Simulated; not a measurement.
# Al2O3 (R-3c): V_Al-H, q = −1, part 2 of 2

Wanted: the geometry of V_Al-H at charge −1 in Al2O3 (R-3c), and the states that it brings. We take a cell of 80 host atoms with 1 Al taken out and 1 H put in.

Plane-wave PAW DFT, PBEsol; relaxation and single points of a defect supercell at fixed charge in a uniform background.

So far. Step 2 (Geometry, PBEsol): Neighbours of the added atoms: H80: O48 0.99, O25 2.16, O19 2.24 Å.

**3. Levels and charges at this geometry**

Level of this step: plane-wave PAW DFT, PBEsol; single point of a charged defect supercell on the structure relaxed with PBEsol; PAW set soft_1.

Defect states can disperse in a cell of this size, so the energy is taken again at a 2×2×2 shifted mesh, on the relaxed structure. This run also reports how far each state near the gap is spread, and the spin density at the nuclei.

The sampling is now a 2×2×2 shifted mesh.

qm1_M1.point/input.yaml

```yaml
crystal:
  checkpoint: "../qm1_M1.relax.run"
  host: checkpoint
total_charge: -1
basis:
  ecutwfc: 420
  xc_grid: 2
hamiltonian:
  xc: pbesol
  pseudopotentials: { kind: paw, paw: { folder: soft_1 }, xc_functional: pbe }
kpoints:
  mp_grid: { grid: [2, 2, 2], shift: [0.5, 0.5, 0.5] }
magnetization:
  spin_polarized: true
  initial_magnetization: 1
  spin_locking: { lock_magnetization: hard }
scf:
  occupations: { method: fermi_dirac, width: 0.01 }
  max_iter: 60
output:
  forces: true
  eigenvalues: true
  charged_corrections:
    epsilon: [3.29, 3.29, 3.26]
    static_epsilon: [9.66, 9.66, 11.75]
    defect_position: [0.426023, 0.426023, 0.426023]
  eigenstates: { localisation: true }
  populations: true
  efg: {}
  band_densities: [{ bands: [v1, v1] }, { bands: [c1, c1] }]
  write_density: true
  write_potential: true
  volumetric_format: npy
checkpoint:
  read: "../qm1_M1.relax.run"
  write: "../qm1_M1.point.run"
  compress: false
  write_wavefunctions: false
  write_every: 100000
```

On the command line:

```console
$ dft run input.yaml --threads 4 --pin off --max-ram 7536MiB --backend cpu --events-out ev --progress --plain --runs-dir out
```

Numbers of over 12 decimals in the logs are rounded to 6 here.

The log of the run:

```text
[...]
crystal.checkpoint: the structure is that of <dir>, a `relax` run, at its step 8: its result, under pbesol at a charge of -1 e; 80 atoms read, 0 with a starting moment; crystal.structure_sha256 for this input is
[...]
Crystal: 80 atoms, lattice volume = 684.717 Å³
Basis set: ecut = 420 eV, 13355 PW (Γ), exchange–correlation on 144×144×144 points (8 copies of the dense FFT grid, shifted against one another)
Bands: 272, of which v1, the nominal top of the filled ones, is band 192 counted from 1 (191 counted from 0)
Symmetry: 1 space group operations
[...]
k-points: 4 of 8 (time reversal used)
[...]
Stability of the state it starts from, as read at its close in the collinear treatment: not read negative (Ritz values of 1 − χ₀K, real part plus size of imaginary part, from 0.99 to 1.1, by its mixing steps under no symmetry); [...]
Starting moments: Σ|m| = 1 μB on 80 of 80 sites; this step starts from the density that it was given
[...]
iter 1 solved again at ethr=1.44e-5 eV; its pass at ethr=3.10e-3 eV (dr2=5.51e-2 eV) is discarded
[...]
SCF iter  14: F=-43305.336215 eV  HF=-43305.336215 eV  |F-HF|=2.33e-10  |Δ(HF+E_count)|=   1.59e-9  Δρ=2.34e-7 (↑1.36e-7 ↓2.34e-7)  dr2=6.79e-10  dr2_m=5.73e-11  M=1.000 μB ∫|m|=1.076 μB  ethr=6.59e-12  ⟨swp⟩=6.6  Hψ=8381  notcnv=0
SCF 1 converged in 14 iterations: F = -43305.336215 eV  dr2 = 6.79e-10
[...]
SCF converged after 14 iterations
[...]
Magnetization: 1.0000 μB (192.0000 up, 191.0000 down)
Absolute magnetization: 1.0770 μB (∫|ρ↑−ρ↓|, with the PAW one-centre terms)
[...]
Per-site moments (μB) at R_I (Å): [(-0.000825281, 0.769441), (-7.32372035699758e-5, 0.765174), (1.1059831536182201e-5, 0.764374), [... 77 left out ...]
Free energy (F): -43305.336215 eV
[...]
Internal energy: -43305.331692 eV  (E = F + TS)
E sigma→0 (E₀):  -43305.333954 eV
Entropy (-TS):   -0.004524 eV (-0.057 meV/atom)
Fermi energy:    7.679966 (↑ 10.562257, ↓ 7.679966) eV
[...]
--- Forces (eV/Å), atoms counted from 1 ---
  atom   1  Al    -0.00294290     0.00400543    -0.03675296
  atom   2  Al    -0.00267120    -0.00271836     0.01633801
  [... 14 atoms left out ...]
  atom  17  O      0.02810888     0.00584628     0.00666350
  [... 1 atom left out ...]
  atom  19  O      0.00998382     0.01481476    -0.03183243
  [... 4 atoms left out ...]
  atom  24  O      0.01359100    -0.00939052     0.01623230
  atom  25  O      0.02526184    -0.02417952    -0.02032080
  [... 6 atoms left out ...]
  atom  32  Al     0.01481176    -0.01408684     0.05122606
  [... 13 atoms left out ...]
  atom  46  O      0.00422492    -0.00888059     0.01518436
  [... 1 atom left out ...]
  atom  48  O      0.03973714    -0.01255636    -0.01864776
  [... 13 atoms left out ...]
  atom  62  Al    -0.03910188    -0.01570877     0.09379078
  [... 17 atoms left out ...]
  atom  80  H     -0.05762917     0.00989121     0.01151154
  max |Σ_I F_I| component: 5.77e-6 eV/Å
--- PAW observables at the nuclei: V_zz in 10²¹ V/m², potentials from the cell's mean, atoms counted from 1 ---
  atom   1  Al V_zz =    +0.371429   η = 0.4804   by run symmetry: allowed
            electrostatic potential = -1231.615888 V   contact ρ = 10081.490989 e/Å³   contact ρ_s (e/Å³): all electrons -0.047949, valence -0.048763
  [... 30 lines on atoms farther from the defect left out ...]
  atom  17  O  V_zz =    -2.933060   η = 0.8645   by run symmetry: allowed
[...]
atom  19  O  V_zz =    -3.038020   η = 0.4537   by run symmetry: allowed
[...]
atom  24  O  V_zz =    +2.325910   η = 0.8750   by run symmetry: allowed
[...]
atom  25  O  V_zz =    -3.013878   η = 0.2832   by run symmetry: allowed
[...]
atom  32  Al V_zz =    -0.901894   η = 0.8086   by run symmetry: allowed
[...]
atom  46  O  V_zz =    -2.672177   η = 0.8692   by run symmetry: allowed
[...]
atom  48  O  V_zz =    +9.528732   η = 0.5097   by run symmetry: allowed
[...]
atom  62  Al V_zz =    +0.948281   η = 0.8761   by run symmetry: allowed
[...]
atom  80  H  V_zz =    +3.312115   η = 0.0391   by run symmetry: allowed
[...]
F Makov-Payne    = n/a  (the rows are of the electrons' constant alone; dft place-levels tells what screens the charge)
[...]
--- Band table (eV; the first three rows and the last of 8) ---
[...]
[... further k-points left out ...]
--- Löwdin populations: 80 sites ---
  site symbol       q [e]    m [muB]
     0     Al      1.7587    -0.0054
     1     Al      1.7543    -0.0004
  [... 14 atoms left out ...]
    16      O      6.7681     0.1160
  [... 1 atom left out ...]
    18      O      6.7342     0.2020
  [... 4 atoms left out ...]
    23      O      6.7595     0.1295
    24      O      6.7427     0.1827
  [... 6 atoms left out ...]
    31     Al      1.7461    -0.0062
  [... 13 atoms left out ...]
    45      O      6.7733     0.1115
  [... 1 atom left out ...]
    47      O      6.6593    -0.0001
  [... 13 atoms left out ...]
    61     Al      1.7496    -0.0052
  [... 17 atoms left out ...]
    79      H      0.5878    -0.0017
  spilling = 0.007957 (of n_electrons = 383.000000)
--- Band densities, each state counted as filled ---
  window                                       electrons  max residual (eV)  cut levels
  bands: [v1, v1]                    1.000000 + 1.000000             4.1e-6           0
  bands: [c1, c1]                    1.000000 + 1.000000             4.6e-5           0
```

Run time: 3.3 min. Hardware: 4 threads of Intel Xeon Platinum 8259CL at 2.50GHz (Skylake/Cascade Lake), shared host; peak memory 4 GiB; 12 min of CPU time.

The column dr2 measures how far the density is from self-consistency, as an energy; F and HF (Harris–Foulkes) agree once it is small.

Under PBEsol at a 2×2×2 shifted mesh the largest force component on this structure is 0.09 eV/Å.

States next to the filling edge at the first k-point, on the run's own zero (eigenstates.tsv). The participation number counts the atoms that a state is spread over, of 80; bands count from 0.

```tsv
spin	band	energy (eV)	occupation	participation	largest share on	share
down	185	7.117	1.00	41.3	O9	0.05
down	186	7.154	1.00	34.1	O8	0.07
down	187	7.282	1.00	14.9	O25	0.19
down	188	7.538	1.00	8.8	O17	0.24
down	189	7.581	1.00	8.8	O46	0.23
down	190	7.644	0.97	4.5	O24	0.45
down	191	7.757	0.00	8.9	O19	0.21
down	192	13.654	0.00	79.0	O57	0.02
down	193	15.122	0.00	78.1	H80	0.02
down	194	16.120	0.00	49.1	H80	0.08
down	195	16.238	0.00	46.1	H80	0.09
up	186	7.091	1.00	32.6	O8	0.07
up	187	7.168	1.00	36.8	O25	0.07
up	188	7.345	1.00	16.2	O25	0.15
up	189	7.356	1.00	14.5	O17	0.13
up	190	7.412	1.00	9.4	O46	0.23
up	191	7.477	1.00	10.7	O24	0.23
up	192	13.643	0.00	79.0	O57	0.02
up	193	15.110	0.00	78.1	H80	0.02
up	194	16.110	0.00	45.5	H80	0.09
up	195	16.227	0.00	46.7	H80	0.09
up	196	16.376	0.00	70.3	O44	0.03
```

Löwdin populations of the atoms near the centre, and their excess over far atoms of the same element, which can also hold differences between inequivalent host sites (the log counts sites from 0):

```tsv
atom	distance from the centre (Å)	electrons	excess
H80	1.03	0.588	-
O48	1.89	6.659	-0.116
O25	1.97	6.743	-0.033
O19	1.98	6.734	-0.042
O46	2.11	6.773	-0.002
O17	2.11	6.768	-0.008
O24	2.12	6.760	-0.016
Al1	2.49	1.759	0.005
```

The largest moments in the atoms' spheres: O19 0.16, O25 0.15, O24 0.10, O17 0.09, O46 0.09, O78 0.04 μB.

Contact couplings A = (2/3) μ0 ge μB gN μN ρs / (2S h), for each element's most abundant magnetic isotope:

```tsv
atom	isotope	distance from the centre (Å)	contact spin density (e/Å³)	A (MHz)
O25	17O	1.97	0.145	-13.1
O19	17O	1.98	0.142	-12.7
Al32	27Al	2.67	-0.0599	-10.3
Al62	27Al	2.69	-0.0522	-9.0
Al1	27Al	2.49	-0.0479	-8.3
Al33	27Al	3.50	-0.0394	-6.8
O17	17O	2.11	0.0738	-6.6
Al10	27Al	3.22	-0.0380	-6.6
Al63	27Al	3.51	-0.0363	-6.3
Al20	27Al	3.20	-0.0340	-5.9
```

Spin density in the ac plane at fractional y = 0.426, through the centre, with atoms of O and Al and H within 0.45 Å of it.

Values in units of 1e-2 e/Å³, 13 rows by 16 columns, each cell a mean:
```
 0.0  0.0  0.0  0.0  0.0  0.0  0.0  0.0  0.0  0.0  0.0  0.0  0.0  0.0  0.0  0.0
 0.0  0.0  0.0  0.0  0.1  0.0  0.0  0.0  0.0  0.0  0.0  0.0  0.0  0.0  0.0  0.0
 0.0  0.0  0.2  0.5  0.0  0.0  0.0  0.0  0.0  0.0  0.0  0.0  0.0  0.0  0.0  0.0
 0.1  0.0  0.4  3.2  2.0 -0.1  0.0  0.4  0.3  0.1  0.0  0.0  0.0  0.0  0.1  0.4
 0.1  0.1  0.0  0.6  3.3  6.1  0.6  0.1  0.4  0.0  0.0  0.0  0.0  0.0  0.0  0.0
 0.0  0.0  0.0 -0.1  0.6  3.9  1.6  0.1  0.0  0.0  0.0  0.0  0.0  0.0  0.0  0.0
 0.0  0.0  0.1  0.0  0.0  0.0  0.1  0.0  0.0  0.0  0.0  0.0  0.0  0.0  0.0  0.0
 0.0  0.0  0.1  0.2  0.1  0.1  0.0 -0.1  0.0  0.0  0.0  0.0  0.0  0.0  0.0  0.0
 0.0  0.0  0.0  0.1 -0.1  0.1  0.0  0.1  0.0  0.0  0.0  0.0  0.0  0.0  0.0  0.0
 0.0  0.0  0.0  0.0  0.0 -0.1  0.0  1.0  1.5  0.1  0.0  0.0  0.0  0.0  0.0  0.0
 0.0  0.0  0.0  0.1  0.1  0.2  0.0  1.1  2.4  0.3  0.0  0.1  0.2  0.0  0.0  0.0
 0.0  0.0  0.0  0.0  0.2  0.2  0.0  0.3  1.6  0.7  0.0  0.0  0.1  0.1  0.0  0.0
 0.0  0.0  0.0  0.0  0.0  0.0  0.0  0.0  0.0  0.1  0.0  0.0  0.0  0.0  0.0  0.0
```
Columns run along a (10.3 Å), rows up along c (10.3 Å). Atoms in or near the plane, at fractional coordinates: O at (0.03, 0.22), O at (0.28, 0.12), Al at (0.42, 0.93), O at (0.03, 0.72), O at (0.27, 0.64), Al at (0.93, 0.43), O at (0.53, 0.21), O at (0.78, 0.12), Al at (0.92, 0.92), O at (0.53, 0.72), O at (0.78, 0.62), H at (0.53, 0.45).

Electrostatic potential energy in the ac plane at fractional y = 0.426, through the centre, with atoms of O and Al and H within 0.45 Å of it. With pseudopotentials it is smooth inside the atoms' cores, unlike the true potential.

Ten even steps from '0' (-23 eV) to '9' (14 eV), each cell a mean:
```
89999998854775689999998746865
58999988874798469999888855996
46899887786578558999877875687
46899876678754457998765677654
67899875457887678999764468876
58999986546885478999875457863
02799974567883005899976667870
00588960038898202789840168995
75678884006999855788961017999
99888888647999999888886216999
99998889999999999998888766889
99999999999998899999998754468
79999999999998578999998746865
58999988999998647999888855997
46899877799999988898877875587
46899875568999999998766677654
77899875446899999999864468876
58999987545787799999875457873
02799986667884027999976667871
00588971048897102789940168885
75688883005999844788861017999
99888888414899998888886216999
99998888866789999998898767899
99999998864457899999998754568
```
Columns run along a (10.3 Å; values clipped at the 3rd and 97th percentile), rows up along c (10.3 Å). Atoms in or near the plane, at fractional coordinates: O at (0.03, 0.22), O at (0.28, 0.12), Al at (0.42, 0.93), O at (0.03, 0.72), O at (0.27, 0.64), Al at (0.93, 0.43), O at (0.53, 0.21), O at (0.78, 0.12), Al at (0.92, 0.92), O at (0.53, 0.72), O at (0.78, 0.62), H at (0.53, 0.45).

Valence density in the ac plane at fractional y = 0.426, through the centre, with atoms of O and Al and H within 0.45 Å of it. It is the smooth field of the valence electrons, not physical close to the nuclei.

Values in e/Å³, 13 rows by 16 columns, each cell a mean:
```
0.2 0.1 0.1 0.4 0.5 0.2 0.1 0.1 0.2 0.1 0.2 0.4 0.5 0.2 0.1 0.1
0.2 0.2 0.1 0.3 0.6 0.4 0.2 0.1 0.2 0.2 0.1 0.3 0.7 0.4 0.2 0.1
0.4 0.1 0.1 0.2 0.3 0.2 0.3 0.6 0.4 0.1 0.1 0.2 0.2 0.2 0.3 0.7
2.8 0.6 0.2 0.8 1.4 0.4 0.3 1.8 2.8 0.6 0.2 0.6 1.1 0.4 0.3 1.7
1.5 1.0 0.2 0.6 3.0 1.8 0.3 0.4 1.6 1.0 0.2 0.6 3.1 2.3 0.3 0.4
0.1 0.2 0.1 0.1 0.4 0.6 0.2 0.1 0.1 0.2 0.1 0.1 0.6 1.3 0.5 0.1
0.1 0.1 0.2 0.2 0.1 0.1 0.1 0.1 0.2 0.1 0.1 0.3 0.2 0.2 0.2 0.1
0.2 0.2 0.2 0.5 0.5 0.1 0.0 0.1 0.3 0.2 0.1 0.5 0.7 0.3 0.1 0.1
0.2 0.1 0.1 0.2 0.4 0.3 0.1 0.1 0.1 0.1 0.1 0.2 0.4 0.3 0.3 0.3
1.2 0.2 0.1 0.3 0.4 0.2 0.3 0.9 0.7 0.1 0.1 0.3 0.4 0.2 0.4 1.3
2.9 1.0 0.2 0.8 2.5 1.1 0.3 1.2 2.9 0.9 0.2 0.7 2.6 1.2 0.2 1.0
0.4 0.5 0.2 0.3 1.9 2.3 0.4 0.2 0.6 0.6 0.2 0.3 1.9 2.4 0.5 0.1
0.1 0.1 0.1 0.2 0.2 0.5 0.3 0.1 0.1 0.1 0.1 0.2 0.2 0.5 0.4 0.1
```
Columns run along a (10.3 Å), rows up along c (10.3 Å). Atoms in or near the plane, at fractional coordinates: O at (0.03, 0.22), O at (0.28, 0.12), Al at (0.42, 0.93), O at (0.03, 0.72), O at (0.27, 0.64), Al at (0.93, 0.43), O at (0.53, 0.21), O at (0.78, 0.12), Al at (0.92, 0.92), O at (0.53, 0.72), O at (0.78, 0.62), H at (0.53, 0.45).

From the caveats of place-levels on the PBEsol run of this state at a 2×2×2 shifted mesh, each cut to its opening words:

- charge −1 (1 μB): it parts from the run at its places by a charge that spreads by about 2.7 Å along one vector (1.4 Å or more is wide), by its potential at epsilon [3.29, 3.29, [...]
- charge −1 (1 μB): its displacements don't fall off away from the defect: farther atoms stand 0.013 Å off the host's places

**4. Results**

* charge: −1
* total moment: 1.00 μB, locked in the input
* energy gained in the first finished relaxation of this state as set up: 3.23 eV, from the start as set up
* largest displacement from the places given at the start: 0.37 Å
* atoms nearest to the centre: H 1.03, O 1.89, O 1.97, O 1.98, O 2.11, O 2.11, O 2.12 Å
* correction by place-levels, image charge and alignment (PBEsol): 0.49 eV
* states at the filling edge: filled in part
* largest moment in an atom's sphere: 0.16 μB on O19; 1 other comes within a tenth of that

In words: At charge −1 the cell relaxes by 3.23 eV from its start (a figure that depends in part on that start) in its first finished relaxation; after the last one (PBEsol) atoms stand up to 0.37 Å from the places given at the start. place-levels (PBEsol) holds charge −1 at 1 μB, and puts (0/−1) at 0.56 eV and (−1/−2) at 1.17 eV above the valence top, with a gap of 6.04 eV. The energy fell by 3.226 eV from the randomly displaced start; against the sites as typed, H80 ends farthest off, by 0.37 Å, once the mean shift is taken out. Against a neutral run at the same places, place-levels reads the difference in charge as wide (2.68 Å where it is widest against the cell, wide from 1.36 Å); the carrier so read can be that of either run. Under PBEsol at a 2×2×2 shifted mesh, some levels at the filling edge are filled in part, under a smearing of 0.01 eV. Limits: PBEsol makes the gap too small and tends to spread out bound carriers.

[Logs are printed without paths, hosts, clocks, repeated set-up lines and the standing remarks that a program may print on its own settings, such as how far it seeks lower states.]

[Hosts, paths, dates, database ids (printed as entryN), source tags and the programs' standing remarks are cut or masked in the printed files.]

[A defect's name tells the site on which it was built; relaxed atoms can leave that site.]

[For some hosts the program warned that the k-mesh of the response run may be too coarse for force constants and the static dielectric constant; such warnings are not shown here.]
